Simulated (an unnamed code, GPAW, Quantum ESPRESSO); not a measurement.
# Simulated XPS, UPS and emission spectra of BaS, part 4 of 7

What would valence photoemission of BaS look like, and what sets its shape?

From the literature, measured:
- Band energy, S L2,3 X-ray emission energy of the feature assigned to Ba 5p-derived bands, absolute emission energy (not referenced to the valence band maximum): 147.1 eV (soft X-ray emission spectroscopy; commercial 99.7% powder pressed on carbon tape, handled without air exposure; Additional feature in core-level emission, assigned to Ba 5p by aligning calculated and experimental energy scales; absolute energy includes S 2p core level, spin-orbit component not stated). “Satellite-Dominated Sulfur L2,3 X-ray Emission of Alkaline Earth Metal Sulfides”, 2023, pmc:9909793.

unnamed code, Quantum ESPRESSO 7.5 and GPAW 26.7.0; DFT, PBEsol, plane-wave PAW, default files, scalar-relativistic (the session's first sound run).

So far, gap on the path (eV): step 2 (self-consistent run, DOS and bands, PBEsol) 2.08; step 3 (with spin–orbit coupling, PBEsol spin-orbit) 2.04; step 4 (with LDA) 2.01.

**6. Quantum ESPRESSO: denser mesh**

Level of this step: DFT, PBEsol, plane waves, ultrasoft GBRV pseudopotentials, scalar-relativistic (Quantum ESPRESSO).

The levels for the density of states are solved on the fixed potential, without another SCF cycle.

Contents of nscf.in:

```
&control
  calculation = 'nscf'
  prefix = 'pes'
  outdir = './tmp'
  pseudo_dir = './pp'
  verbosity = 'high'
/
&system
  ibrav = 0
  nat = 2
  ntyp = 2
  ecutwfc = 40.0
  ecutrho = 200.0
  occupations = 'smearing'
  nbnd = 16
  smearing = 'fd'
  degauss = 0.00147
/
&electrons
  conv_thr = 2e-09
  mixing_beta = 0.5
  electron_maxstep = 120
  diago_full_acc = .true.
/
ATOMIC_SPECIES
Ba 137.3270 ba_pbesol_v1.uspp.F.UPF
S 32.0600 s_pbesol_v1.4.uspp.F.UPF
CELL_PARAMETERS angstrom
 0.000000000 3.193750000 3.193750000
 3.193750000 0.000000000 3.193750000
 3.193750000 3.193750000 0.000000000
ATOMIC_POSITIONS crystal
Ba 0.000000000 0.000000000 0.000000000
S 0.500000000 0.500000000 0.500000000
K_POINTS automatic
12 12 12 0 0 0
```

Command:

```console
> OMP_NUM_THREADS=1 mpirun -n 4 pw.x -nk 4 -in nscf.in > nscf.out
```

Output:

```text
[banner, memory and clock lines left out]
Program PWSCF v.7.5 starts

          URL

     Atomic positions and unit cell read from directory:
     ./tmp/pes.save/

     Message from routine setup:
     using ibrav=0 with symmetry is DISCOURAGED, use correct ibrav instead

     G-vector sticks info

     bravais-lattice index     =            0
     lattice parameter (alat)  =       8.5352  a.u.
     unit-cell volume          =     439.6725 (a.u.)^3
     number of atoms/cell      =            2
     number of atomic types    =            2
     number of electrons       =        16.00
     number of Kohn-Sham states=           16
     kinetic-energy cutoff     =      40.0000  Ry
     charge density cutoff     =     200.0000  Ry
     Exchange-correlation= SLA  PW   PSX  PSC
                           (   1   4  10   8   0   0   0)

     celldm(1)=   8.535221  celldm(2)=   0.000000  celldm(3)=   0.000000
     celldm(4)=   0.000000  celldm(5)=   0.000000  celldm(6)=   0.000000

     crystal axes: (cart. coord. in units of alat)
               a(1) = (   0.000000   0.707107   0.707107 )
               a(2) = (   0.707107   0.000000   0.707107 )
               a(3) = (   0.707107   0.707107   0.000000 )

     reciprocal axes: (cart. coord. in units 2 pi/alat)
               b(1) = ( -0.707107  0.707107  0.707107 )
               b(2) = (  0.707107 -0.707107  0.707107 )
               b(3) = (  0.707107  0.707107 -0.707107 )

     PseudoPot. # 1 for Ba read from file:
     ./pp/ba_pbesol_v1.uspp.F.UPF
     Pseudo is Ultrasoft + core correction, Zval = 10.0
     Generated by new atomic code, or converted to UPF format
     Using radial grid of  907 points,  7 beta functions with:
                l(1) =   0
                l(2) =   0
                l(3) =   1
                l(4) =   1
                l(5) =   2
                l(6) =   2
                l(7) =   3
     Q(r) pseudized with  6 coefficients,  rinner =    1.700   1.700   1.700
                                                       1.700   1.700   1.700
                                                       1.700

     PseudoPot. # 2 for S  read from file:
     ./pp/s_pbesol_v1.4.uspp.F.UPF
     Pseudo is Ultrasoft + core correction, Zval =  6.0
     Generated by new atomic code, or converted to UPF format
     Using radial grid of  907 points,  6 beta functions with:
                l(1) =   0
                l(2) =   0
                l(3) =   1
                l(4) =   1
                l(5) =   2
                l(6) =   2
     Q(r) pseudized with  8 coefficients,  rinner =    1.300   1.300   1.300
                                                       1.300   1.300

     atomic species   valence    mass     pseudopotential
     Ba               10.00   137.32700     Ba( 1.00)
     S                 6.00    32.06000     S ( 1.00)

     48 Sym. Ops., with inversion, found

                                    s                        frac. trans.

      isym =  1     identity

 cryst.   s( 1) = (     1          0          0      )
                  (     0          1          0      )
                  (     0          0          1      )

 cart.    s( 1) = (  1.0000000 -0.0000000  0.0000000 )
                  ( -0.0000000  1.0000000  0.0000000 )
                  ( -0.0000000  0.0000000  1.0000000 )

      isym =  2     180 deg rotation - cart. axis [0,0,1]

 cryst.   s( 2) = (     0          1         -1      )
                  (     1          0         -1      )
                  (     0          0         -1      )

 cart.    s( 2) = ( -1.0000000  0.0000000  0.0000000 )
                  (  0.0000000 -1.0000000  0.0000000 )
                  (  0.0000000 -0.0000000  1.0000000 )

      isym =  3     180 deg rotation - cart. axis [0,1,0]

 cryst.   s( 3) = (     0         -1          1      )
                  (     0         -1          0      )
                  (     1         -1          0      )

 cart.    s( 3) = ( -1.0000000 -0.0000000 -0.0000000 )
                  (  0.0000000  1.0000000 -0.0000000 )
                  (  0.0000000  0.0000000 -1.0000000 )

      isym =  4     180 deg rotation - cart. axis [1,0,0]

 cryst.   s( 4) = (    -1          0          0      )
                  (    -1          0          1      )
                  (    -1          1          0      )

 cart.    s( 4) = (  1.0000000  0.0000000 -0.0000000 )
                  ( -0.0000000 -1.0000000 -0.0000000 )
                  ( -0.0000000 -0.0000000 -1.0000000 )

      isym =  5     180 deg rotation - cart. axis [1,1,0]

 cryst.   s( 5) = (    -1          0          1      )
[...]
cart.    s( 5) = ( -0.0000000  1.0000000 -0.0000000 )
[...]
isym =  6     180 deg rotation - cart. axis [1,-1,0]

 cryst.   s( 6) = (     0         -1          0      )
[...]
cart.    s( 6) = (  0.0000000 -1.0000000 -0.0000000 )
[...]
isym =  7      90 deg rotation - cart. axis [0,0,-1]

 cryst.   s( 7) = (     0          1          0      )
[...]
cart.    s( 7) = (  0.0000000  1.0000000  0.0000000 )
[...]
isym =  8      90 deg rotation - cart. axis [0,0,1]

 cryst.   s( 8) = (     1          0         -1      )
[...]
cart.    s( 8) = ( -0.0000000 -1.0000000  0.0000000 )
[...]
isym =  9     180 deg rotation - cart. axis [1,0,1]

 cryst.   s( 9) = (    -1          1          0      )
[...]
cart.    s( 9) = (  0.0000000  0.0000000  1.0000000 )
[...]
isym = 10     180 deg rotation - cart. axis [-1,0,1]

 cryst.   s(10) = (     0          0         -1      )
[...]
cart.    s(10) = ( -0.0000000  0.0000000 -1.0000000 )
[...]
isym = 11      90 deg rotation - cart. axis [0,1,0]

 cryst.   s(11) = (     0          0          1      )
[...]
cart.    s(11) = ( -0.0000000 -0.0000000  1.0000000 )
[...]
isym = 12      90 deg rotation - cart. axis [0,-1,0]

 cryst.   s(12) = (     1         -1          0      )
[...]
cart.    s(12) = (  0.0000000 -0.0000000 -1.0000000 )
[...]
isym = 13     180 deg rotation - cart. axis [0,1,1]

 cryst.   s(13) = (     1          0          0      )
[...]
cart.    s(13) = ( -1.0000000  0.0000000 -0.0000000 )
[...]
isym = 14     180 deg rotation - cart. axis [0,1,-1]

 cryst.   s(14) = (    -1          0          0      )
[...]
cart.    s(14) = ( -1.0000000 -0.0000000  0.0000000 )
[...]
1.0000   1.0000   1.0000   1.0000   1.0000   1.0000   1.0000   1.0000
     0.0000   0.0000   0.0000   0.0000   0.0000   0.0000   0.0000   0.0000

          k = 0.0589 0.0589-0.0589 (  1877 PWs)   bands (ev):

   -20.1702  -5.3929  -5.2183  -5.2183  -4.3558   5.5627   5.6682   5.6682
     9.4827   9.6506   9.7290   9.7290  10.7749  10.7749  13.3137  15.8939

     occupation numbers
     1.0000   1.0000   1.0000   1.0000   1.0000   1.0000   1.0000   1.0000
     0.0000   0.0000   0.0000   0.0000   0.0000   0.0000   0.0000   0.0000

          k = 0.1179 0.1179-0.1179 (  1877 PWs)   bands (ev):

   -20.1619  -5.6986  -5.2257  -5.2257  -4.0338   5.1094   5.4346   5.4346
     9.6079  10.0211  10.0211  10.2325  11.3166  11.3166  13.8725  15.7186

     occupation numbers
     1.0000   1.0000   1.0000   1.0000   1.0000   1.0000   1.0000   1.0000
     0.0000   0.0000   0.0000   0.0000   0.0000   0.0000   0.0000   0.0000

          k = 0.1768 0.1768-0.1768 (  1886 PWs)   bands (ev):

   -20.1505  -5.9848  -5.2356  -5.2356  -3.7241   4.6144   5.1611   5.1611
     9.7660  10.4828  10.4828  11.0587  12.0918  12.0918  14.5007  15.3619

     occupation numbers
     1.0000   1.0000   1.0000   1.0000   1.0000   1.0000   1.0000   1.0000
     0.0000   0.0000   0.0000   0.0000   0.0000   0.0000   0.0000   0.0000

          k = 0.2357 0.2357-0.2357 (  1886 PWs)   bands (ev):

[...]
occupation numbers
[...]
k = 0.2946 0.2946-0.2946 (  1883 PWs)   bands (ev):

[...]
occupation numbers
[...]
k =-0.3536-0.3536 0.3536 (  1892 PWs)   bands (ev):

[...]
occupation numbers
[...]
k = 0.1179 0.0000-0.0000 (  1880 PWs)   bands (ev):

[...]
occupation numbers
[...]
k = 0.1768 0.0589-0.0589 (  1889 PWs)   bands (ev):

[...]
occupation numbers
[...]
k = 0.2357 0.1179-0.1179 (  1891 PWs)   bands (ev):

[...]
occupation numbers
[...]
k = 0.2946 0.1768-0.1768 (  1880 PWs)   bands (ev):

[...]
occupation numbers
[...]
k = 0.3536 0.2357-0.2357 (  1877 PWs)   bands (ev):

[...]
occupation numbers
[...]
k =-0.2946-0.4125 0.4125 (  1881 PWs)   bands (ev):

[...]
occupation numbers
[...]
k =-0.2357-0.3536 0.3536 (  1887 PWs)   bands (ev):

[...]
occupation numbers
[...]
k =-0.1768-0.2946 0.2946 (  1883 PWs)   bands (ev):

[...]
occupation numbers
[...]
k =-0.1179-0.2357 0.2357 (  1891 PWs)   bands (ev):

[...]
occupation numbers
[...]
k =-0.0589-0.1768 0.1768 (  1891 PWs)   bands (ev):

[...]
k =-0.0000-0.1179 0.1179 (  1883 PWs)   bands (ev):

[...]
k = 0.2357 0.0000-0.0000 (  1876 PWs)   bands (ev):

[...]
k = 0.2946 0.0589-0.0589 (  1888 PWs)   bands (ev):

[...]
k = 0.3536 0.1179-0.1179 (  1882 PWs)   bands (ev):

[...]
k = 0.4125 0.1768-0.1768 (  1876 PWs)   bands (ev):

[...]
k =-0.2357-0.4714 0.4714 (  1877 PWs)   bands (ev):

[...]
k =-0.1768-0.4125 0.4125 (  1883 PWs)   bands (ev):

[...]
k =-0.1179-0.3536 0.3536 (  1878 PWs)   bands (ev):

[...]
k =-0.0589-0.2946 0.2946 (  1881 PWs)   bands (ev):

[...]
k = 0.0000-0.2357 0.2357 (  1895 PWs)   bands (ev):

[...]
k = 0.3536 0.0000 0.0000 (  1876 PWs)   bands (ev):

[...]
k = 0.4125 0.0589-0.0589 (  1884 PWs)   bands (ev):

[...]
k = 0.4714 0.1179-0.1179 (  1881 PWs)   bands (ev):

[...]
k =-0.1768-0.5303 0.5303 (  1872 PWs)   bands (ev):

[...]
k =-0.1179-0.4714 0.4714 (  1873 PWs)   bands (ev):

[...]
k =-0.0589-0.4125 0.4125 (  1871 PWs)   bands (ev):

[...]
k = 0.0000-0.3536 0.3536 (  1883 PWs)   bands (ev):

[...]
k = 0.4714 0.0000-0.0000 (  1876 PWs)   bands (ev):

[...]
k = 0.5303 0.0589-0.0589 (  1884 PWs)   bands (ev):

[...]
k =-0.1179-0.5893 0.5893 (  1874 PWs)   bands (ev):

[...]
k =-0.0589-0.5303 0.5303 (  1867 PWs)   bands (ev):

[...]
k = 0.5893 0.0000-0.0000 (  1884 PWs)   bands (ev):

[...]
k = 0.0000-0.5893 0.5893 (  1866 PWs)   bands (ev):

[...]
k =-0.7071 0.0000 0.0000 (  1868 PWs)   bands (ev):

[...]
k = 0.2357 0.1179 0.0000 (  1899 PWs)   bands (ev):

[...]
k = 0.2946 0.1768-0.0589 (  1892 PWs)   bands (ev):

[...]
k = 0.3536 0.2357-0.1179 (  1882 PWs)   bands (ev):

[...]
k = 0.3536 0.1179 0.0000 (  1889 PWs)   bands (ev):

[...]
k = 0.4125 0.1768-0.0589 (  1884 PWs)   bands (ev):

[...]
k = 0.0000-0.2357 0.3536 (  1880 PWs)   bands (ev):

[...]
k = 0.4714 0.1179-0.0000 (  1880 PWs)   bands (ev):

[...]
k = 0.0000-0.3536 0.4714 (  1875 PWs)   bands (ev):

[...]
k =-0.1179-0.5893 0.7071 (  1864 PWs)   bands (ev):

[...]
k =-0.0589-0.5303 0.6482 (  1871 PWs)   bands (ev):

[...]
k =-0.0000-0.4714 0.5893 (  1871 PWs)   bands (ev):

[...]
k =-0.7071 0.1179-0.0000 (  1862 PWs)   bands (ev):

[...]
k =-0.2357-0.4714 0.7071 (  1880 PWs)   bands (ev):

[...]
occupation numbers
[...]
k =-0.1768-0.4125 0.6482 (  1871 PWs)   bands (ev):

[...]
occupation numbers
[...]
k =-0.1179-0.3536 0.5893 (  1866 PWs)   bands (ev):

[...]
occupation numbers
[...]
k =-0.1179-0.4714 0.7071 (  1875 PWs)   bands (ev):

[...]
occupation numbers
[...]
k =-0.0589-0.4125 0.6482 (  1873 PWs)   bands (ev):

[...]
occupation numbers
[...]
k = 0.0000-0.3536 0.5893 (  1871 PWs)   bands (ev):

[...]
occupation numbers
[...]
k =-0.7071 0.2357 0.0000 (  1864 PWs)   bands (ev):

   -20.1137  -5.7113  -5.6439  -5.4919  -3.9968   4.8864   5.2679   5.4043
     8.8961  11.1716  11.9507  12.7174  13.3643  13.9265  14.5160  14.9096

     occupation numbers
     1.0000   1.0000   1.0000   1.0000   1.0000   1.0000   1.0000   1.0000
     0.0000   0.0000   0.0000   0.0000   0.0000   0.0000   0.0000   0.0000

          k =-0.7071 0.3536 0.0000 (  1888 PWs)   bands (ev):

   -20.1135  -5.7821  -5.5688  -5.5688  -3.8730   4.6667   5.3024   5.3024
     9.9544   9.9544  12.0637  12.5951  13.3709  14.7357  14.7357  15.0934

     occupation numbers
     1.0000   1.0000   1.0000   1.0000   1.0000   1.0000   1.0000   1.0000
     0.0000   0.0000   0.0000   0.0000   0.0000   0.0000   0.0000   0.0000

     the Fermi energy is     7.0103 ev
     (compare with:     7.1339 eV, computed in scf)

     XML data file, pseudopotentials, collected wavefunctions

```

Numbers from this step:

| Item | Value |
| --- | --- |
| Fermi energy | 7.010 eV |

(Part 4 of 7 ends here.)

[Logs are printed without paths, hosts, clocks, repeated set-up lines and the standing remarks that a program may print on its own settings, such as how far it seeks lower states.]

[Hosts, paths, dates, database ids (printed as entryN), source tags and the programs' standing remarks are cut or masked in the printed files.]

[Maps of the electrostatic potential energy from the unnamed code leave out the sawtooth potential of an applied field or a dipole correction, so their vacuum need not be flat; work functions include it.]

[Peak lists hold at most the 14 tallest peaks of each spectrum; further lines can be left out.]
